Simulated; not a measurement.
## CsBr (Pm-3m): converging a phonon calculation

Wanted: convergence of the phonons of CsBr (Pm-3m) against cost.

Method: DFT PBE, scalar-relativistic, plane waves, PAW.

Report form: the programs' logs are mostly left out.

The database entry behind the starting cell differs from later determinations by our own check (0.1 to 0.3 % short, probably kX units), so it need not match the best structure at ambient conditions.

**1. Set-up**

Symmetry: Pm-3m, No. 221, cubic system. Conventional cell: a = 4.389 Å, b = 4.389 Å, c = 4.389 Å, α = 90.00°, β = 90.00°, γ = 90.00°. Cs has 8 Br at 3.80 Å nearest. Nearest to Br lie 8 Cs at 3.80 Å. Farther neighbours and most contacts between anions are not listed.

**2. Relaxing to small forces for the phonons**

Phonons need a cell at rest on their own settings, so the relaxation is repeated with tight tolerances on forces and stress, using the mesh and the filling of the phonon run that follows.

File input.yaml:

```yaml
crystal:
  lattice:
    - [4.3893102035, 0.0, 0.0]
    - [0.0, 4.3893102035, 0.0]
    - [0.0, 0.0, 4.3893102035]
  atoms:
    - { symbol: Cs, position: [0.0, 0.0, 0.0] }
    - { symbol: Br, position: [0.5, 0.5, 0.5] }
kpoints:
  mp_grid: { grid: [8, 8, 8] }
hamiltonian:
  xc: pbe
scf:
  occupations: { method: fixed }
output:
  forces: true
  stress: true
  eigenvalues: true
relax:
  adjacent_minimum: "off"
  f_tol: 0.001
  max_steps: 60
  cell: { stress_tol: 0.01 }
```

Started as:

```bash
$ dft run input.yaml --threads 4 --pin off --max-ram 7168MiB --backend cpu --events-out ev --progress --plain --runs-dir out
```

Elapsed: 1.6 s, on 4 threads of Arm Neoverse V1, shared host; peak memory 0.37 GiB; 5.6 s of CPU time.

Little changed from the start: no atom moved by 0.005 Å and no cell edge by 0.1 %.

Numbers from this step:

| Property | Result |
| --- | --- |
| pressure | 0.004228 GPa |
| gap on the k-mesh | 4.255 eV |
| volume per atom | 42.28 Å³ |
| direct gap on mesh | 4.275 eV |

The forces vanish by symmetry and the pressure is 0.004 GPa, within the tolerances set. The cell now holds 42.28 Å³/atom.

**3. Phonons on a q mesh**

Stability and thermal properties need the whole zone. Linear response on a 4×4×4 q mesh gives force constants as far as a supercell of that size would, and the tensors from the zone-centre run are typed in so that the long-range dipole term is interpolated apart.

input.yaml, the sections that differ from step 2:

```yaml
output:
  eigenvalues: true
phonons:
  method: dfpt
  qmesh: [4, 4, 4]
  temperatures: { t_max: 1000, t_step: 50 }
  qpath:
    path:
      - [[0.0, 0.0, 0.0], [0.0, 0.5, 0.0], [0.5, 0.5, 0.0], [0.0, 0.0, 0.0], [0.5, 0.5, 0.5], [0.0, 0.5, 0.0]]
      - [[0.5, 0.5, 0.5], [0.5, 0.5, 0.0]]
    npoints: 10
  non_analytic_term:
    high_frequency_dielectric_tensor: [[2.9326, 0.0, 0.0], [0.0, 2.9326, 0.0], [0.0, 0.0, 2.9326]]
    born_effective_charges:
      - { species: Cs, tensor: [[1.3183, 0.0, 0.0], [0.0, 1.3183, 0.0], [0.0, 0.0, 1.3183]] }
      - { species: Br, tensor: [[-1.3183, 0.0, 0.0], [0.0, -1.3183, 0.0], [0.0, 0.0, -1.3183]] }
    source: "zone-centre run at this cell"
# crystal, kpoints, hamiltonian, scf: as in step 2
# relax: removed
```

The job ended after 1.9 min (4 threads; peak memory 1 GiB).

Numbers from this step:

```
sum-rule residual before enforcement                    : 5.16e-4 eV/Å²
lowest frequency on the path                            : 0 cm⁻¹
point group                                             : m-3m
highest frequency on the path or at a solved wavevector : 99.7 cm⁻¹
mean frequency                                          : 52.2 cm⁻¹
Debye temperature (second moment)                       : 102 K
logarithmic mean frequency                              : 49.2 cm⁻¹
highest optical mode at the zone centre (no LO-TO term) : 55.04 cm⁻¹
lowest optical zone-centre mode                         : 55.04 cm⁻¹
lowest mode on the q mesh (acoustic modes at Γ apart)   : 19.08 cm⁻¹
zero-point energy per atom                              : 9.7 meV
heat capacity at 300 K                                  : 24.80 J/(mol atoms K)
vibrational entropy at 300 K                            : 61.02 J/(mol atoms K)
```

Frequencies (cm⁻¹) solved at each irreducible wavevector; negative means imaginary. Frequencies by wavevector, by row:

```
q in reciprocal lattice units  star  mode 1  mode 2  mode 3  mode 4  mode 5  mode 6
                        0 0 0     1       0       0       0      55      55      55
                     0 0 0.25     6    19.1    19.1    44.9    51.4    51.4    95.4
                     0 0 -0.5     3    30.2    30.2    45.5    45.5    70.9    84.9
                  0 0.25 0.25    12    22.9      37    47.8    49.7    62.6      82
                  0 0.25 -0.5    12    28.2    42.7    43.4    56.8    63.3    76.6
                  0 -0.5 -0.5     3    26.1    39.6    49.9    49.9    69.3    69.3
               0.25 0.25 0.25     8    39.3    39.3      49    60.6    60.6    72.6
               0.25 0.25 -0.5    12    41.9    42.5    54.4    58.3    59.5    72.2
               0.25 -0.5 -0.5     6    41.1    50.5    50.5    57.3    68.6    68.6
               -0.5 -0.5 -0.5     1    51.1    51.1    51.1      68      68      68
```

Interpolated from a 4×4×4 q mesh, with the LO-TO term (at Γ the limit along the path; where Γ stands inside the path, tables give the limit on arrival). Phonon branches along the path, in cm⁻¹:

```
    point  branch 1  branch 2  branch 3  branch 4  branch 5  branch 6
        Γ         0         0         0        55        55       100
  halfway        19        19        45        51        51        95
        X        30        30        46        46        71        85
  halfway        28        43        43        57        63        77
        M        26        40        50        50        69        69
  halfway        23        37        48        50        63        82
        Γ         0         0         0        55        55       100
  halfway        39        39        49        61        61        73
        R        51        51        51        68        68        68
  halfway        42        42        54        58        60        72
        X        30        30        46        46        71        85
jump to R        51        51        51        68        68        68
  halfway        41        50        50        57        69        69
        M        26        40        50        50        69        69
```

Symmetry leaves 10 wavevectors to solve. The lowest mode among them, the acoustic zeros apart, lies at q = (0, 0, 0.25) and is real, 19.1 cm⁻¹.

**4. Another q mesh, q mesh 2×2×2**

The q mesh is changed to 2×2×2, to see how far the force constants must reach.

Changes to input.yaml since step 3:

```diff
@@ -18,3 +18,3 @@
   method: dfpt
-  qmesh: [4, 4, 4]
+  qmesh: [2, 2, 2]
   temperatures: { t_max: 1000, t_step: 50 }
```

Run time: 24 s. Hardware: 4 threads; peak memory 0.65 GiB; 91 s of CPU time.

This step gave:

```
mean frequency                                        : 51.9 cm⁻¹
Debye temperature (second moment)                     : 101 K
logarithmic mean frequency                            : 48.9 cm⁻¹
lowest mode on the q mesh (acoustic modes at Γ apart) : 26.13 cm⁻¹
zero-point energy per atom                            : 9.65 meV
vibrational entropy at 300 K                          : 61.18 J/(mol atoms K)
```

Frequencies (cm⁻¹) solved at each irreducible wavevector; negative means imaginary. Frequencies by wavevector, by row:

```
q in reciprocal lattice units  star  mode 1  mode 2  mode 3  mode 4  mode 5  mode 6
                        0 0 0     1       0       0       0      55      55      55
                     0 0 -0.5     3    30.2    30.2    45.5    45.5    70.9    84.9
                  0 -0.5 -0.5     3    26.1    39.6    49.9    49.9    69.3    69.3
               -0.5 -0.5 -0.5     1    51.1    51.1    51.1      68      68      68
```

Interpolated from a 2×2×2 q mesh, rough between the solved points, with the LO-TO term (at Γ the limit along the path; where Γ stands inside the path, tables give the limit on arrival). The phonon branches at the labelled points (cm⁻¹):

```
    point  branch 1  branch 2  branch 3  branch 4  branch 5  branch 6
        Γ         0         0         0        55        55       100
  halfway        19        19        44        52        52        96
        X        30        30        46        46        71        85
  halfway        28        43        44        56        64        76
        M        26        40        50        50        69        69
  halfway        23        36        48        49        64        82
        Γ         0         0         0        55        55       100
  halfway        37        37        51        60        60        73
        R        51        51        51        68        68        68
  halfway        40        44        54        54        62        72
        X        30        30        46        46        71        85
jump to R        51        51        51        68        68        68
  halfway        41        50        50        56        69        69
        M        26        40        50        50        69        69
```

The mean frequency is 51.9 cm⁻¹, -0.3 cm⁻¹ against the base run.

The highest branch reaches 99.7 cm⁻¹ on this path, at Γ. No branch goes imaginary on this path.

**5. Another q mesh, k-mesh 9×9×9, q mesh 3×3×3**

The q mesh is changed to 3×3×3, to see how far the force constants must reach; the k mesh is 9×9×9, against 8×8×8 in the base run, so that the q mesh divides it.

Changes to input.yaml since step 4:

```diff
@@ -9,3 +9,3 @@
 kpoints:
-  mp_grid: { grid: [8, 8, 8] }
+  mp_grid: { grid: [9, 9, 9] }
 hamiltonian:
@@ -18,3 +18,3 @@
   method: dfpt
-  qmesh: [2, 2, 2]
+  qmesh: [3, 3, 3]
   temperatures: { t_max: 1000, t_step: 50 }
```

The job ended after 56 s (4 threads; peak memory 1.2 GiB).

The mean frequency is 52.1 cm⁻¹, -0.1 cm⁻¹ against the base run, whose k mesh differs too.

**6. Another q mesh, k-mesh 12×12×12, q mesh 6×6×6**

The q mesh is changed to 6×6×6, to see how far the force constants must reach; the k mesh is 12×12×12, against 8×8×8 in the base run, so that the q mesh divides it.

Changes to input.yaml since step 5:

```diff
@@ -9,3 +9,3 @@
 kpoints:
-  mp_grid: { grid: [9, 9, 9] }
+  mp_grid: { grid: [12, 12, 12] }
 hamiltonian:
@@ -18,3 +18,3 @@
   method: dfpt
-  qmesh: [3, 3, 3]
+  qmesh: [6, 6, 6]
   temperatures: { t_max: 1000, t_step: 50 }
```

Wall time 17 min (4 threads); peak memory 3.8 GiB; 68 min of CPU time.

Frequencies (cm⁻¹) solved at each irreducible wavevector; negative means imaginary. Frequencies by wavevector, by row:

```
q in reciprocal lattice units  star  mode 1  mode 2  mode 3  mode 4  mode 5  mode 6
                        0 0 0     1       0       0       0      55      55      55
                   0 0 0.1667     6    13.1    13.1    31.1    53.4    53.4    97.8
                   0 0 0.3333     6    24.4    24.4      49      49    56.9    91.9
                     0 0 -0.5     3    30.2    30.2    45.5    45.5    70.9    84.9
              0 0.1667 0.1667    12    17.1    26.9    36.7    51.7    58.9    91.2
              0 0.1667 0.3333    24    24.8    33.8    47.4    55.7    56.8    84.9
                0 0.1667 -0.5    12    29.2    37.6    44.1    52.5    66.4    80.8
              0 0.3333 0.3333    12      26    43.6    44.2      56      66    72.9
                0 0.3333 -0.5    12    27.2    41.2    47.6    54.6    65.4    72.6
                  0 -0.5 -0.5     3    26.1    39.6    49.9    49.9    69.3    69.3
         0.1667 0.1667 0.1667     8    29.1    29.1    39.4    57.6    57.6    85.4
         0.1667 0.1667 0.3333    24    33.8    34.5    54.3    54.5    56.6    79.6
           0.1667 0.1667 -0.5    12    36.5    37.3    51.3    52.5    62.8    77.6
         0.1667 0.3333 0.3333    24    34.9    44.9    52.4      54    65.4    70.4
           0.1667 0.3333 -0.5    24    35.4    47.3    50.5      54    64.7    71.3
             0.1667 -0.5 -0.5     6    34.6    49.8    50.2    50.2      69      69
         0.3333 0.3333 0.3333     8    46.1    46.1    50.6    64.1    64.1      66
           0.3333 0.3333 -0.5    12    46.7    46.8    51.9    63.5    63.6    69.1
             0.3333 -0.5 -0.5     6    46.5    50.8    50.8    63.2    68.3    68.3
               -0.5 -0.5 -0.5     1    51.1    51.1    51.1      68      68      68
```

The mean frequency is 52.2 cm⁻¹, +0.0 cm⁻¹ against the base run, whose k mesh differs too.

**7. Side by side**

Times are for 4 threads of Arm Neoverse V1, shared host. Results by setting:

```
no.  q mesh    k-mesh  mean frequency (cm⁻¹)  zero-point energy per atom (meV)  lowest frequency on the path (cm⁻¹)    time  memory (GiB)
  1   2×2×2     8×8×8                   51.9                              9.65                                    0    24 s          0.65
  2   3×3×3     9×9×9                   52.1                               9.7                                    0    56 s           1.2
  3   6×6×6  12×12×12                   52.2                               9.7                                    0  17 min           3.8
```

The phonon density of states has structure finer than the step of the table below, so its rows give means over 5 cm⁻¹, whole bins alone (the curve runs from 0.5 to 99.5 cm⁻¹). Peaks (cm⁻¹: height): 2×2×2, 8×8×8 28.5: 0.105, 50.5: 0.202, 55.5: 0.228, 63.5: 0.125, 68.5: 0.156; 3×3×3, 9×9×9 27.5: 0.102, 48.5: 0.185, 51.5: 0.234, 55.5: 0.209, 63.5: 0.108, 69.5: 0.152; 6×6×6, 12×12×12 27.5: 0.101, 50.5: 0.202, 68.5: 0.135.

The runs together. Table of phonon density of states by wavenumber; means over each step; values in 1/cm⁻¹/cell:

```
wavenumber (cm⁻¹)  2×2×2, 8×8×8  3×3×3, 9×9×9  6×6×6, 12×12×12
                5        7.5e-4        7.2e-4           7.1e-4
               10       0.00339       0.00326          0.00341
               15       0.00987       0.00917          0.00902
               20        0.0207        0.0191           0.0191
               25        0.0524        0.0494           0.0498
               30        0.0928        0.0910           0.0894
               35        0.0673        0.0677           0.0680
               40        0.0778        0.0772           0.0767
               45         0.131         0.130            0.127
               50         0.180         0.183            0.183
               55         0.164         0.166            0.168
               60        0.0797        0.0858           0.0902
               65         0.102        0.0924           0.0995
               70        0.0956        0.1000           0.0895
               75        0.0389        0.0410           0.0398
               80        0.0310        0.0315           0.0324
               85        0.0257        0.0257           0.0266
               90        0.0165        0.0162           0.0162
               95        0.0101       0.00985          0.00973
```

The runs together, line C_V. The C_V by temperature; values in J/mol-atom/K:

```
temperature (K)  2×2×2, 8×8×8  3×3×3, 9×9×9  6×6×6, 12×12×12
              0             0             0                0
             50          20.6          20.5             20.5
            100          23.7          23.7             23.7
            150          24.4          24.4             24.4
            200          24.6          24.6             24.6
            250          24.7          24.7             24.7
            300          24.8          24.8             24.8
            350          24.8          24.8             24.8
            400          24.9          24.9             24.9
            450          24.9          24.9             24.9
            500          24.9          24.9             24.9
            550          24.9          24.9             24.9
            600          24.9          24.9             24.9
            650          24.9          24.9             24.9
            700          24.9          24.9             24.9
            750          24.9          24.9             24.9
            800          24.9          24.9             24.9
            850          24.9          24.9             24.9
            900          24.9          24.9             24.9
            950          24.9          24.9             24.9
           1000          24.9          24.9             24.9
```

**8. Another k mesh, k-mesh 2×2×2, q mesh 2×2×2**

The k mesh is changed to 2×2×2 on a small fixed q mesh, to find the coarsest that serves.

input.yaml, the sections that differ from step 6:

```yaml
kpoints:
  mp_grid: { grid: [2, 2, 2] }
phonons:
  method: dfpt
  dielectric: true
  rigid_motions: translations
  qmesh: [2, 2, 2]
  temperatures: { t_max: 1000, t_step: 50 }
  qpath:
    path:
      - [[0.0, 0.0, 0.0], [0.0, 0.5, 0.0], [0.5, 0.5, 0.0], [0.0, 0.0, 0.0], [0.5, 0.5, 0.5], [0.0, 0.5, 0.0]]
      - [[0.5, 0.5, 0.5], [0.5, 0.5, 0.0]]
    npoints: 10
# crystal, hamiltonian, scf, output: as in step 6
```

The job ended after 8.4 s (4 threads; peak memory 0.44 GiB; 28 s of CPU time).

The run finished; it serves as a test, and its numbers are not taken as the result.

**9. Another k mesh, k-mesh 4×4×4, q mesh 2×2×2**

The k mesh is changed to 4×4×4 on a small fixed q mesh, to find the coarsest that serves.

Changes to input.yaml since step 8:

```diff
@@ -9,3 +9,3 @@
 kpoints:
-  mp_grid: { grid: [2, 2, 2] }
+  mp_grid: { grid: [4, 4, 4] }
 hamiltonian:
```

Wall time 12 s (4 threads); peak memory 0.53 GiB.

The run finished; it serves as a test, and its numbers are not taken as the result.

**10. Another k mesh, k-mesh 6×6×6, q mesh 2×2×2**

The k mesh is changed to 6×6×6 on a small fixed q mesh, to find the coarsest that serves.

Changes to input.yaml since step 9:

```diff
@@ -9,3 +9,3 @@
 kpoints:
-  mp_grid: { grid: [4, 4, 4] }
+  mp_grid: { grid: [6, 6, 6] }
 hamiltonian:
```

The job ended after 20 s (4 threads; peak memory 0.54 GiB).

Frequencies (cm⁻¹) solved at each irreducible wavevector; negative means imaginary. Frequencies by wavevector, by row:

(Unchanged from step 4.)

The highest optical mode at the zone centre (no LO-TO term) is 55.0 cm⁻¹, -0.0 cm⁻¹ against the base run.

**11. Another k mesh, q mesh 2×2×2**

The k mesh is changed to 8×8×8 on a small fixed q mesh, to find the coarsest that serves.

Changes to input.yaml since step 10:

```diff
@@ -9,3 +9,3 @@
 kpoints:
-  mp_grid: { grid: [6, 6, 6] }
+  mp_grid: { grid: [8, 8, 8] }
 hamiltonian:
```

Run time: 28 s. Hardware: 4 threads; peak memory 0.66 GiB.

The highest optical mode at the zone centre (no LO-TO term) is 55.0 cm⁻¹, +0.0 cm⁻¹ against the base run.

**12. Another k mesh, k-mesh 12×12×12, q mesh 2×2×2**

The k mesh is changed to 12×12×12 on a small fixed q mesh, to find the coarsest that serves.

Changes to input.yaml since step 11:

```diff
@@ -9,3 +9,3 @@
 kpoints:
-  mp_grid: { grid: [8, 8, 8] }
+  mp_grid: { grid: [12, 12, 12] }
 hamiltonian:
```

Elapsed: 69 s, on 4 threads; peak memory 1.1 GiB; 4.5 min of CPU time.

The highest optical mode at the zone centre (no LO-TO term) is 55.0 cm⁻¹, +0.0 cm⁻¹ against the base run.

[end of part 1 of 2]

[Logs are printed without paths, hosts, clocks, repeated set-up lines and the standing remarks that a program may print on its own settings, such as how far it seeks lower states.]

[Hosts, paths, dates, database ids (printed as entryN), source tags and the programs' standing remarks are cut or masked in the printed files.]
